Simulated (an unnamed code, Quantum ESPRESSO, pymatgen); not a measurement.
**Ba3Cr2O8: a ladder of relaxations against experiment**

A determination of Ba3Cr2O8 (doi:10.1107/S1600536807057583, 2007; from the Crystallography Open Database) has the symmetry R-3m by its coordinates and, in the standard setting, a = 5.7450 Å, c = 21.3883 Å, at 296 K. Of 1 other database entry left by a screen for date, conditions and known doubts (one for each paper, copies merged, outliers from papers on other subjects dropped), 1 agrees within 0.3 % on the edges; its volume differs by +0.4 %. An edge of 5.74171 Å at 300 K is reported in arxiv:0809.5069. The calculations give a static lattice, without the thermal and zero-point expansion that the measured cell holds, so a cell somewhat smaller than measured can be the better one. How near does each level of theory come, and at what cost?

Program: the unnamed code. Level of theory: plane-wave DFT, scalar-relativistic, without spin-orbit coupling; levels PBEsol, r2SCAN and LDA, program as each step says. Results are calculated unless marked as measured.

## 1. Set-up

It takes space group R-3m (No. 166, trigonal). Conventional cell: a = 5.745 Å, b = 5.745 Å, c = 21.388 Å, α = 90.00°, β = 90.00°, γ = 120.00°. Ba has 12 O at 2.76 to 3.32 Å nearest. Ba has 10 O at 2.63 to 2.93 Å nearest. Nearest to Cr lie 4 O at 1.68 to 1.71 Å. Nearest to O lie 1 Cr at 1.71 Å and 4 Ba at 2.76 to 2.93 Å. Nearest to O lie 1 Cr at 1.68 Å and 4 Ba at 2.63 to 3.32 Å. Farther neighbours and most contacts between anions are not listed.

Structure file:

```cif
data_structure
_symmetry_space_group_name_H-M 'R-3m:H'
_symmetry_Int_Tables_number 166
_cell_length_a 5.7450
_cell_length_b 5.7450
_cell_length_c 21.3883
_cell_angle_alpha 90.000
_cell_angle_beta 90.000
_cell_angle_gamma 120.000
_cell_volume 611.35
loop_
_atom_site_label
_atom_site_type_symbol
_atom_site_symmetry_multiplicity
_atom_site_Wyckoff_symbol
_atom_site_fract_x
_atom_site_fract_y
_atom_site_fract_z
_atom_site_occupancy
Ba1 Ba 3 a 0.00000 0.00000 0.00000 1
Ba2 Ba 6 c 0.00000 0.00000 0.20592 1
Cr1 Cr 6 c 0.33333 0.66667 0.07371 1
O1 O 18 h 0.49499 0.50501 0.23204 1
O2 O 6 c 0.00000 0.00000 0.32872 1
```

## 2. PBEsol, the base run

PBEsol is the base level; it sets the cell against which the other runs are read. The cutoff is 420 eV.

Contents of input.yaml:

```yaml
crystal:
  lattice:
    - [2.8725, 1.6584386482, 7.1294333333]
    - [-2.8725, 1.6584386482, 7.1294333333]
    - [0.0, -3.3168772965, 7.1294333333]
  atoms:
    - { symbol: Ba, position: [0.0, 0.0, 0.0] }
    - { symbol: Ba, position: [0.205924, 0.205924, 0.205924] }
    - { symbol: Ba, position: [0.794076, 0.794076, 0.794076] }
    - { symbol: Cr, position: [0.407042, 0.407042, 0.407042], spin: 3.0 }
    - { symbol: Cr, position: [0.592958, 0.592958, 0.592958], spin: 3.0 }
    - { symbol: O, position: [0.72703, 0.24207, 0.72703] }
    - { symbol: O, position: [0.72703, 0.72703, 0.24207] }
    - { symbol: O, position: [0.24207, 0.72703, 0.72703] }
    - { symbol: O, position: [0.27297, 0.75793, 0.27297] }
    - { symbol: O, position: [0.75793, 0.27297, 0.27297] }
    - { symbol: O, position: [0.27297, 0.27297, 0.75793] }
    - { symbol: O, position: [0.32872, 0.32872, 0.32872] }
    - { symbol: O, position: [0.67128, 0.67128, 0.67128] }
magnetization:
  spin_polarized: true
kpoints:
  mp_grid: { grid: [6, 6, 6] }
scf:
  occupations: { method: fermi_dirac, width: 0.05 }
hamiltonian:
  xc: pbesol
  pseudopotentials: { kind: paw, paw: { folder: soft_1 }, xc_functional: pbe }
relax:
  f_tol: 0.01
  max_steps: 60
  cell: { stress_tol: 0.02 }
output:
  forces: true
  stress: true
```

On the command line:

```console
$ dft run input.yaml --threads 4 --pin off --max-ram 8192MiB --backend cpu --events-out ev --progress --plain --runs-dir out
```

Numbers of over 12 decimals in the logs are rounded to 6 here.

The log of the run:

```text
Engine: dft, aarch64-unknown-linux-gnu
Pseudopotentials: kind: paw
Pseudopotential: Ba, paw, valence charge 10, recommended cutoff 420 eV (normal), soft_1/Ba.paw
Pseudopotential: Cr, paw, valence charge 14, recommended cutoff 420 eV (normal), soft_1/Cr.paw
Pseudopotential: O, paw, valence charge 6, recommended cutoff 420 eV (normal), soft_1/O.paw
Functional definition: PBEsol
  exchange = pbesol_x
  correlation = pbesol_c
Crystal: 13 atoms, lattice volume = 203.782 Å³
Basis set: ecut = 420 eV, 3959 PW (Γ), exchange–correlation on 108×108×108 points (8 copies of the dense FFT grid, shifted against one another)
Bands: 69, of which v1, the nominal top of the filled ones, is band 53 counted from 1 (52 counted from 0)
Symmetry: 12 space group operations
Space group: R-3m (ITA 166), of the structure as read, at distance tolerance 5.9e-5 Å
Magnetic group: BNS 166.97 (UNI 1327), of the structure as read, at distance tolerance 5.9e-5 Å
k-points: 32 of 216
Non-local potential: Ba, projectors of the file, l = 0: 3, l = 1: 2, l = 2: 2, l = 3: 2
Non-local potential: Cr, projectors of the file, l = 0: 3, l = 1: 2, l = 2: 3, l = 3: 1
Non-local potential: O, projectors of the file, l = 0: 2, l = 1: 2, l = 2: 1
PAW form: soft (Blöchl's): semilocal exchange-correlation on the pseudo side does not see the compensation charge
PAW frozen core: Ba, regenerated for the run's functional, and the local potential with it (the file was generated under x = pbe(κ = 0.804, μ = 0.219515), c = pbe(β = 0.066725))
PAW frozen core: Cr, regenerated for the run's functional, and the local potential with it (the file was generated under x = pbe(κ = 0.804, μ = 0.219515), c = pbe(β = 0.066725))
PAW frozen core: O, regenerated for the run's functional, and the local potential with it (the file was generated under x = pbe(κ = 0.804, μ = 0.219515), c = pbe(β = 0.066725))
PAW one-centre angular grid: Ba, 194 points (default); XC on 64 Gauss nodes
PAW one-centre angular grid: Cr, 590 points (default); XC on 64 Gauss nodes
PAW one-centre angular grid: O, 110 points (default); XC on 64 Gauss nodes
Initial density: superposition of atomic densities (chi_scale 0.1, normalization cell, long waves kept (reshape's long-wave potential 0.04 eV rms))
Starting moments: Σ|m| = 6 μB on 2 of 13 sites
Initial wavefunctions: pseudopotential atomic-orbital guess
Functional: x = pbesol(κ = 0.804, μ = 0.123457), c = pbesol(β = 0.046)
SCF iter   1: F=—  HF=-28790.649756 eV  |F-HF|=—  |Δ(HF+E_count)|=         —  Δρ=7.81e-2 (↑7.81e-2 ↓2.51e-2)  dr2=2.43e1  dr2_m=2.71e0  M=2.000 μB ∫|m|=3.915 μB  β_m=0.30  ethr=3.10e-3  ⟨swp⟩=9.7  Hψ=21107  notcnv=0
Mixer restart at iter 1: flushing history
preconditioner: auto → Kerker (q_TF=auto, 2.447 Å⁻¹)  [metal: Δε(μ)=0.005 eV  Ē_g=12.124 eV  σ=0.050 eV  W_gap=0.02  n_scr=52 (ndim 8)  ℏωp=23.8 eV  f_vac=0.000  D(μ)=7.62/eV (n_scr^D=64)]
spin=Collinear: Kerker preconditioning applied to the charge; magnetization (m = ρ↑ − ρ↓) channel mixes plain (no charge-response kernel on spin).
SCF iter   2: F=—  HF=-28787.768579 eV  |F-HF|=—  |Δ(HF+E_count)|=    2.88e0  Δρ=4.61e-2 (↑4.61e-2 ↓1.93e-2)  dr2=1.01e1  dr2_m=1.21e0  M=2.000 μB ∫|m|=3.700 μB  β_m=0.50  ethr=3.10e-3  ⟨swp⟩=4.1  Hψ=9497  notcnv=0  defer=502
SCF iter   3: F=—  HF=-28786.266556 eV  |F-HF|=—  |Δ(HF+E_count)|=    1.50e0  Δρ=1.34e-2 (↑1.34e-2 ↓1.31e-2)  dr2=1.48e0  dr2_m=2.11e-1  M=2.000 μB ∫|m|=2.962 μB  β_m=0.69  ethr=3.10e-3  ⟨swp⟩=4.8  Hψ=8368  notcnv=0  defer=577
SCF iter   4: F=—  HF=-28786.398354 eV  |F-HF|=—  |Δ(HF+E_count)|=   1.32e-1  Δρ=9.96e-3 (↑3.70e-3 ↓9.96e-3)  dr2=4.04e-1  dr2_m=3.64e-2  M=2.000 μB ∫|m|=2.346 μB  β_m=0.78  ethr=1.40e-3  ⟨swp⟩=3.7  Hψ=8199  notcnv=0  defer=598
SCF iter   5: F=—  HF=-28786.420144 eV  |F-HF|=—  |Δ(HF+E_count)|=   2.18e-2  Δρ=4.22e-3 (↑4.22e-3 ↓2.46e-3)  dr2=9.29e-2  dr2_m=3.40e-3  M=2.000 μB ∫|m|=2.209 μB  β_m=0.79  ethr=3.81e-4  ⟨swp⟩=3.7  Hψ=8390  notcnv=0  defer=558
SCF iter   6: F=—  HF=-28786.408497 eV  |F-HF|=—  |Δ(HF+E_count)|=         —  Δρ=1.62e-3 (↑1.62e-3 ↓1.40e-3)  dr2=2.50e-2  dr2_m=6.93e-5  M=2.000 μB ∫|m|=2.179 μB  β_m=0.79  ethr=8.77e-5  ⟨swp⟩=2.8  Hψ=7575  notcnv=0  defer=543
Mixer restart at iter 6: flushing history
SCF iter   7: F=—  HF=-28786.415790 eV  |F-HF|=—  |Δ(HF+E_count)|=   7.29e-3  Δρ=9.85e-4 (↑8.20e-4 ↓9.85e-4)  dr2=1.37e-2  dr2_m=3.41e-5  M=2.000 μB ∫|m|=2.172 μB  β_m=0.74  ethr=2.35e-5  ⟨swp⟩=2.2  Hψ=7368  notcnv=0  defer=539
SCF iter   8: F=—  HF=-28786.414426 eV  |F-HF|=—  |Δ(HF+E_count)|=   1.36e-3  Δρ=7.08e-4 (↑7.08e-4 ↓5.90e-4)  dr2=7.48e-3  dr2_m=1.79e-5  M=2.000 μB ∫|m|=2.172 μB  β_m=0.86  ethr=1.29e-5  ⟨swp⟩=2.0  Hψ=6819  notcnv=0  defer=530
SCF iter   9: F=—  HF=-28786.413830 eV  |F-HF|=—  |Δ(HF+E_count)|=   5.96e-4  Δρ=4.04e-4 (↑4.00e-4 ↓4.04e-4)  dr2=3.01e-3  dr2_m=1.47e-6  M=2.000 μB ∫|m|=2.168 μB  β_m=0.85  ethr=7.05e-6  ⟨swp⟩=2.3  Hψ=6899  notcnv=0  defer=509
SCF iter  10: F=—  HF=-28786.413495 eV  |F-HF|=—  |Δ(HF+E_count)|=   3.35e-4  Δρ=2.72e-4 (↑2.71e-4 ↓2.72e-4)  dr2=9.75e-4  dr2_m=2.10e-7  M=2.000 μB ∫|m|=2.168 μB  β_m=0.84  ethr=2.84e-6  ⟨swp⟩=1.7  Hψ=5377  notcnv=0  defer=504
[...]
relax step   7: F+E_penalty+E_count = -28786.47177367 eV  Δ(F+E_penalty+E_count) = -1.912e-5 eV  max|allowed force component| = 6.086e-4 eV/Å  Δτ_max = 0.0020 Å  P = +0.001 GPa  Ω = 198.121 Å³  energy of the carried Pulay correction = +1.207e-2 eV  (11 SCF iters, dr2 threshold 1.94e-9 eV, accepted)
relax step   8: F+E_penalty+E_count = -28786.46121191 eV  Δ(F+E_penalty+E_count) = +1.056e-2 eV  max|allowed force component| = 1.071e-3 eV/Å  Δτ_max = 0.0000 Å  P = -0.087 GPa  Ω = 198.121 Å³  stress off target by 9.09e-2 GPa  SCF on the basis re-selected at this cell (its energy is not comparable with the rows above)  (12 SCF iters)
relax step   9: F+E_penalty+E_count = -28786.46176682 eV  Δ(F+E_penalty+E_count) = -5.549e-4 eV  max|allowed force component| = 2.897e-3 eV/Å  Δτ_max = 0.0006 Å  P = -0.000 GPa  Ω = 197.892 Å³  energy of the carried Pulay correction = +4.971e-4 eV  (9 SCF iters, dr2 threshold 2.06e-8 eV, accepted)
relax step  10: F+E_penalty+E_count = -28786.46123351 eV  Δ(F+E_penalty+E_count) = +5.333e-4 eV  max|allowed force component| = 2.907e-3 eV/Å  Δτ_max = 0.0000 Å  P = -0.002 GPa  Ω = 197.892 Å³  stress off target by 1.03e-2 GPa  SCF on the basis re-selected at this cell (its energy is not comparable with the rows above)  (10 SCF iters)
basis re-selected at this cell: Δ(F+E_penalty+E_count) = +5.333e-4 eV, ΔP = -0.002 GPa vs the last step (what re-selecting the basis moved, of the pressure what is left beyond the Pulay correction that the steps carried, after the strain that the cell walked since its last selection, with what the two solves' SCF thresholds leave and, on support functions, any second-order correction that the steps lacked; it is no m [...]
an SCF from antiferromagnetic starting moments (0.00, 0.00, 0.00, -3.00, 3.00, 0.00, 0.00, 0.00, 0.00, 0.00, 0.00, 0.00, 0.00 Bohr magnetons, atom by atom) was not made, so that it is not known whether that order lies lower: the deck asks for what bars it, or types moments that do (magnetization.spin_polarized, in the input reference, names some of the keys), or the run goes by scf.lower_state_search: light, the default, which as a rule tries one only behind a close that has lost an order of both signs, or on which an open d or half-filled 4f shell of a PAW file has lost a moment that was set nearer to Hund's than to what is left; [rest of the remark cut]
SCF converged after 10 iterations
Magnetization: 2.0000 μB (54.0000 up, 52.0000 down)
Absolute magnetization: 2.1761 μB (∫|ρ↑−ρ↓|, with the PAW one-centre terms)
Spin contamination: 0.0236 ħ² per cell (⟨S²⟩ above its minimum at these occupations)
Per-site moments (μB) at R_I (Å): [(0.00289306, 1.126885), (0.00532385, 1.065989), (0.00532385, 1.065989), (0.698840, 0.693105), (0.698840, 0.693105), (0.010664, 0.701711), (0.010664, 0.701711), (0.010664, 0.701711), (0.010664, 0.701711), (0.010664, 0.701711), (0.010664, 0.701711), (0.00829533, 0.693105), (0.00829533, 0.693105)]
Free energy (F): -28786.461234 eV
Harris-Foulkes:  -28786.461234 eV  (|F-HF|=1.46e-11)
Internal energy: -28786.381326 eV  (E = F + TS)
E sigma→0 (E₀):  -28786.421280 eV
Entropy (-TS):   -0.079908 eV (-6.147 meV/atom)
Fermi energy:    10.132654 eV
--- Per-component energies (eV) ---
  E_band       = -678.737364
  E_kinetic    = 2422.688679
  E_local      = -8142.288781  (includes V_loc(G=0)·N_el)
  E_nonlocal   = 788.297278
  E_hartree    = 3328.604607
  E_xc         = -1386.468657
  E_vxc        = -1405.567826  (∫ρ·V_xc dr)
  E_paw        = -18958.706956  (= ΣΔE_a)
  E_vpaw       = -999.084336  (= ΣTr[D̂ρ^β])
  E_aug_tail   = 0.008207  (compensation charges beyond the density's cutoff)
  E_ewald      = -6839.572317
  E_core_change = 1.056615  (= ΣΔE_core)
  E_smearing   = -0.079908  (= −TS)
  E_closure    = 0.000000  (closes the sum)
  Σ components = -28786.461234   (vs F -28786.461234, Δ=0.00e0)
--- Forces (eV/Å), atoms counted from 1 ---
  atom   1  Ba     0.00000000     0.00000000     0.00000000
  atom   2  Ba    -0.00000000     0.00000000    -0.00248548
  atom   3  Ba     0.00000000    -0.00000000     0.00248548
  atom   4  Cr     0.00000000     0.00000000    -0.00006875
  atom   5  Cr    -0.00000000    -0.00000000     0.00006875
  atom   6  O     -0.00251750     0.00145348     0.00115724
  atom   7  O      0.00000000    -0.00290696     0.00115724
  atom   8  O      0.00251750     0.00145348     0.00115724
  atom   9  O      0.00251750    -0.00145348    -0.00115724
  atom  10  O     -0.00251750    -0.00145348    -0.00115724
  atom  11  O     -0.00000000     0.00290696    -0.00115724
  atom  12  O      0.00000000    -0.00000000     0.00218743
  atom  13  O     -0.00000000     0.00000000    -0.00218743
  max |Σ_I F_I| component: 3.90e-18 eV/Å
--- Stress (GPa, compression-positive) ---
       -0.008814       0.000000       0.000000
        0.000000      -0.008814      -0.000000
        0.000000      -0.000000       0.010331
  P = ⅓ Tr σ = -0.0024 GPa (-0.024 kbar)
--- Relaxed structure (8 steps of the walk, 6 accepted, 2 SCFs on fresh bases) ---
  F+E_penalty+E_count = -28786.46123351 eV   max|allowed force component| = 2.907e-3 eV/Å   (the final SCF, on the basis selected at the relaxed cell)
  cell:  # Å, volume = 197.8920 Å³
    - [2.842823, 1.641305, 7.068674]
    - [-2.842823, 1.641305, 7.068674]
    - [0, -3.282610, 7.068674]
  atoms:
    - { symbol: Ba, position: [0, 0, 0] }
    - { symbol: Ba, position: [0.205877, 0.205877, 0.205877] }
    - { symbol: Ba, position: [0.794123, 0.794123, 0.794123] }
    - { symbol: Cr, position: [0.406975, 0.406975, 0.406975] }
    - { symbol: Cr, position: [0.593025, 0.593025, 0.593025] }
    - { symbol: O, position: [0.727417, 0.241103, 0.727417] }
    - { symbol: O, position: [0.727417, 0.727417, 0.241103] }
    - { symbol: O, position: [0.241103, 0.727417, 0.727417] }
    - { symbol: O, position: [0.272583, 0.758897, 0.272583] }
    - { symbol: O, position: [0.758897, 0.272583, 0.272583] }
    - { symbol: O, position: [0.272583, 0.272583, 0.758897] }
    - { symbol: O, position: [0.327740, 0.327740, 0.327740] }
    - { symbol: O, position: [0.672260, 0.672260, 0.672260] }
```

Run time: 3.5 min. Hardware: 4 threads of Arm Neoverse V1, shared host; peak memory 1.2 GiB; 14 min of CPU time.

The PAW files were generated with PBE; the program regenerates their frozen core and local potential for this functional.

Step by step:

```csv
step,energy less that of the first step (eV),largest force component (eV/Å),pressure (GPa),volume (Å³)
1,0.0000,0.3750,-2.57,203.78
2,0.1900,0.6405,5.16,185.32
3,-0.0533,0.1965,-0.56,198.93
4,-0.0579,0.0872,-0.01,198.19
5,-0.0577,0.1711,-0.03,198.21
6,-0.0586,0.0076,0.00,198.11
7,-0.0587,0.0006,0.00,198.12
8*,-0.0481,0.0011,-0.09,198.12
9,-0.0487,0.0029,0.00,197.89
10*,-0.0481,0.0029,0.00,197.89
```

Relaxation steps marked * repeat the geometry before them on a plane-wave basis chosen anew for their cell, so energy and pressure can jump there. Relaxation steps 2, 5 were tried and not accepted.

The run keeps the 12 symmetry operations that it works with, so distortions that break them were not tested.

```csv
"conventional cell, symmetrised",before,after,change
a (Å),5.745,5.686,-1.0 %
b (Å),5.745,5.686,-1.0 %
c (Å),21.388,21.206,-0.9 %
volume (Å³/atom),15.68,15.22,-2.9 %
```

The atoms that moved most (Å, as changes of fractional coordinates times the final cell):

```csv
atom,dx,dy,dz,length
O13,0.000,0.000,0.021,0.021
O12,0.000,0.000,-0.021,0.021
```

Final coordinates:

```xyz
13
Lattice="2.8428 1.6413 7.0687 -2.8428 1.6413 7.0687 0.0000 -3.2826 7.0687" Properties=species:S:1:pos:R:3 pbc="T T T"
Ba    0.0000    0.0000    0.0000
Ba    0.0000    0.0000    4.3658
Ba    0.0000    0.0000   16.8402
Cr    0.0000    0.0000    8.6303
Cr    0.0000    0.0000   12.5757
O     1.3825   -0.7982   11.9880
O     0.0000    1.5964   11.9880
O    -1.3825   -0.7982   11.9880
O    -1.3825    0.7982    9.2180
O     1.3825    0.7982    9.2180
O     0.0000   -1.5964    9.2180
O     0.0000    0.0000    6.9501
O     0.0000    0.0000   14.2560
```

Conventional cell: a = 5.6856 Å (-1.03 %), c = 21.2060 Å (-0.85 %); volume 15.222 Å³ an atom; total moment 2.00 μB a primitive cell.

PBEsol: volume error -2.9 %. Part of it may come from the ferromagnetic order that the start imposes.

## 3. r2SCAN

The meta-GGA r2SCAN adds the kinetic-energy density and is more flexible than a GGA; it wants a higher cutoff. The cutoff is 500 eV.

Edit input.yaml of step 2 so:

```diff
@@ -26,4 +26,4 @@
 hamiltonian:
-  xc: pbesol
-  pseudopotentials: { kind: paw, paw: { folder: soft_1 }, xc_functional: pbe }
+  xc: r2scan
+  pseudopotentials: { kind: paw, paw: { folder: soft_1 } }
 relax:
```

The log of the run:

```text
[...]
Crystal: 13 atoms, lattice volume = 203.782 Å³
Basis set: ecut = 500 eV, 5197 PW (Γ), exchange–correlation on 240×240×240 points (64 copies of the dense FFT grid, shifted against one another)
Bands: 69, of which v1, the nominal top of the filled ones, is band 53 counted from 1 (52 counted from 0)
Symmetry: 12 space group operations
[...]
- { symbol: O, position: [0.726181, 0.726181, 0.244204] }
    - { symbol: O, position: [0.244204, 0.726181, 0.726181] }
    - { symbol: O, position: [0.273819, 0.755796, 0.273819] }
    - { symbol: O, position: [0.755796, 0.273819, 0.273819] }
    - { symbol: O, position: [0.273819, 0.273819, 0.755796] }
    - { symbol: O, position: [0.328484, 0.328484, 0.328484] }
    - { symbol: O, position: [0.671516, 0.671516, 0.671516] }
[key lines of the parts left out:]
SCF converged after 17 iterations
Magnetization: 2.0000 μB (54.0000 up, 52.0000 down)
Free energy (F): -29222.469039 eV
Fermi energy:    9.483609 eV
P = ⅓ Tr σ = 0.0076 GPa (0.076 kbar)
```

Elapsed: 5.7 min, on 4 threads; peak memory 2.2 GiB.

The PAW files were generated with PBE; the program regenerates their frozen core for this functional.

Conventional cell: a = 5.7433 Å (-0.03 %), c = 21.3793 Å (-0.04 %); volume 15.660 Å³ an atom; total moment 2.00 μB a primitive cell.

r2SCAN: volume error -0.1 %, against -2.9 % for PBEsol; the edges move by 1.01 % at most.

## 4. PBEsol, fixed cell

Holding the measured cell shows how hard the functional pushes on it, and relaxing the atoms shows whether the given positions are at rest.

Edit input.yaml of step 3 so:

```diff
@@ -26,4 +26,4 @@
 hamiltonian:
-  xc: r2scan
-  pseudopotentials: { kind: paw, paw: { folder: soft_1 } }
+  xc: pbesol
+  pseudopotentials: { kind: paw, paw: { folder: soft_1 }, xc_functional: pbe }
 relax:
@@ -31,3 +31,2 @@
   max_steps: 60
-  cell: { stress_tol: 0.02 }
 output:
```

The log of the run:

```text
[...]
- { symbol: O, position: [0.726724, 0.726724, 0.243750] }
    - { symbol: O, position: [0.243750, 0.726724, 0.726724] }
    - { symbol: O, position: [0.273276, 0.756250, 0.273276] }
    - { symbol: O, position: [0.756250, 0.273276, 0.273276] }
    - { symbol: O, position: [0.273276, 0.273276, 0.756250] }
    - { symbol: O, position: [0.328227, 0.328227, 0.328227] }
    - { symbol: O, position: [0.671773, 0.671773, 0.671773] }
[key lines of the parts left out:]
SCF converged after 8 iterations
Magnetization: 2.0000 μB (54.0000 up, 52.0000 down)
Free energy (F): -28786.420469 eV
Fermi energy:    9.774359 eV
P = ⅓ Tr σ = -2.1696 GPa (-21.696 kbar)
```

Run time: 1.8 min. Hardware: 4 threads; peak memory 1.2 GiB; 7 min of CPU time.

Fixed cell: the pressure is -2.2 GPa, so this level wants a smaller cell; atoms move by 0.011 Å at most.

(Continued in part 2 of 2.)

[Logs are printed without paths, hosts, clocks, repeated set-up lines and the standing remarks that a program may print on its own settings, such as how far it seeks lower states.]

[Hosts, paths, dates, database ids (printed as entryN), source tags and the programs' standing remarks are cut or masked in the printed files.]

[Quantum ESPRESSO's closing line is left out.]

[This study's Quantum ESPRESSO runs used version 7.5.]
